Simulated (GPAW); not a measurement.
An input for GPAW 26.7.0 (CdMoO4 (I4_1/a)):

```python
import json
import numpy as np
from gpaw.mpi import world
from gpaw import GPAW

path = [[0.000000, 0.000000, 0.000000],
    [0.000000, 0.000000, 0.062500],
    [0.000000, 0.000000, 0.125000],
    [0.000000, 0.000000, 0.187500],
    [0.000000, 0.000000, 0.250000],
    [0.000000, 0.000000, 0.312500],
    [0.000000, 0.000000, 0.375000],
    [0.000000, 0.000000, 0.437500],
    [0.000000, 0.000000, 0.500000],
    [0.031250, 0.031250, 0.468750],
    [0.062500, 0.062500, 0.437500],
    [0.093750, 0.093750, 0.406250],
    [0.125000, 0.125000, 0.375000],
    [0.156250, 0.156250, 0.343750],
    [0.187500, 0.187500, 0.312500],
    [0.218750, 0.218750, 0.281250],
    [0.250000, 0.250000, 0.250000],
    [0.218750, 0.281250, 0.218750],
    [0.187500, 0.312500, 0.187500],
    [0.156250, 0.343750, 0.156250],
    [0.125000, 0.375000, 0.125000],
    [0.093750, 0.406250, 0.093750],
    [0.062500, 0.437500, 0.062500],
    [0.031250, 0.468750, 0.031250],
    [0.000000, 0.500000, 0.000000],
    [0.000000, 0.437500, 0.000000],
    [0.000000, 0.375000, 0.000000],
    [0.000000, 0.312500, 0.000000],
    [0.000000, 0.250000, 0.000000],
    [0.000000, 0.187500, 0.000000],
    [0.000000, 0.125000, 0.000000],
    [0.000000, 0.062500, 0.000000],
    [0.000000, 0.000000, 0.000000],
    [0.062500, 0.062500, -0.062500],
    [0.125000, 0.125000, -0.125000],
    [0.187500, 0.187500, -0.187500],
    [0.250000, 0.250000, -0.250000],
    [0.312500, 0.312500, -0.312500],
    [0.375000, 0.375000, -0.375000],
    [0.437500, 0.437500, -0.437500],
    [0.500000, 0.500000, -0.500000],
    [0.475378, 0.524622, -0.475378],
    [0.450755, 0.549245, -0.450755],
    [0.426133, 0.573867, -0.426133],
    [0.401510, 0.598490, -0.401510],
    [0.376888, 0.623112, -0.376888],
    [0.352265, 0.647735, -0.352265],
    [0.327643, 0.672357, -0.327643],
    [0.303020, 0.696980, -0.303020],
    [-0.303020, 0.303020, 0.303020],
    [-0.265143, 0.265143, 0.265143],
    [-0.227265, 0.227265, 0.227265],
    [-0.189388, 0.189388, 0.189388],
    [-0.151510, 0.151510, 0.151510],
    [-0.113633, 0.113633, 0.113633],
    [-0.075755, 0.075755, 0.075755],
    [-0.037878, 0.037878, 0.037878],
    [0.000000, 0.000000, 0.000000],
    [0.000000, 0.000000, 0.500000],
    [-0.013255, 0.013255, 0.500000],
    [-0.026510, 0.026510, 0.500000],
    [-0.039765, 0.039765, 0.500000],
    [-0.053020, 0.053020, 0.500000],
    [-0.066275, 0.066275, 0.500000],
    [-0.079530, 0.079530, 0.500000],
    [-0.092785, 0.092785, 0.500000],
    [-0.106040, 0.106040, 0.500000],
    [0.500000, 0.500000, -0.106040],
    [0.500000, 0.500000, -0.155285],
    [0.500000, 0.500000, -0.204530],
    [0.500000, 0.500000, -0.253775],
    [0.500000, 0.500000, -0.303020],
    [0.500000, 0.500000, -0.352265],
    [0.500000, 0.500000, -0.401510],
    [0.500000, 0.500000, -0.450755],
    [0.500000, 0.500000, -0.500000]]
calc = GPAW('gs.gpw').fixed_density(kpts=path,
    symmetry='off',
    nbands=60,
    convergence={'bands': 56},
    txt='bands.txt')
res = {}
kpts = calc.get_ibz_k_points()
res['kpts'] = kpts
res['eigenvalues'] = [calc.get_eigenvalues(kpt=k) for k in range(len(kpts))]
res['n_electrons'] = calc.get_number_of_electrons()

if world.rank == 0:
    with open('result.json', 'w') as f:
        json.dump(res, f, default=lambda x: x.tolist())
```

```sh
mpirun -n 8 gpaw python run.py
```

**Question.** How long will it take on 8 MPI ranks of Arm Neoverse V1, shared host, and how much memory?

It took 4.1 min; on shared hardware allow 2.1 min to 8.2 min. Peak host memory was 3.1 GiB.

[Paths, hosts, dates, memory and timing lines, banners, echoed tables and standing remarks are left out of the program output.]

[Logs are printed without paths, hosts, clocks, repeated set-up lines and the standing remarks that a program may print on its own settings, such as how far it seeks lower states.]

[Runs of the session that timed out or met a known fault of the program may be left out.]

[Hosts, paths, dates, database ids (printed as entryN), source tags and the programs' standing remarks are cut or masked in the printed files.]
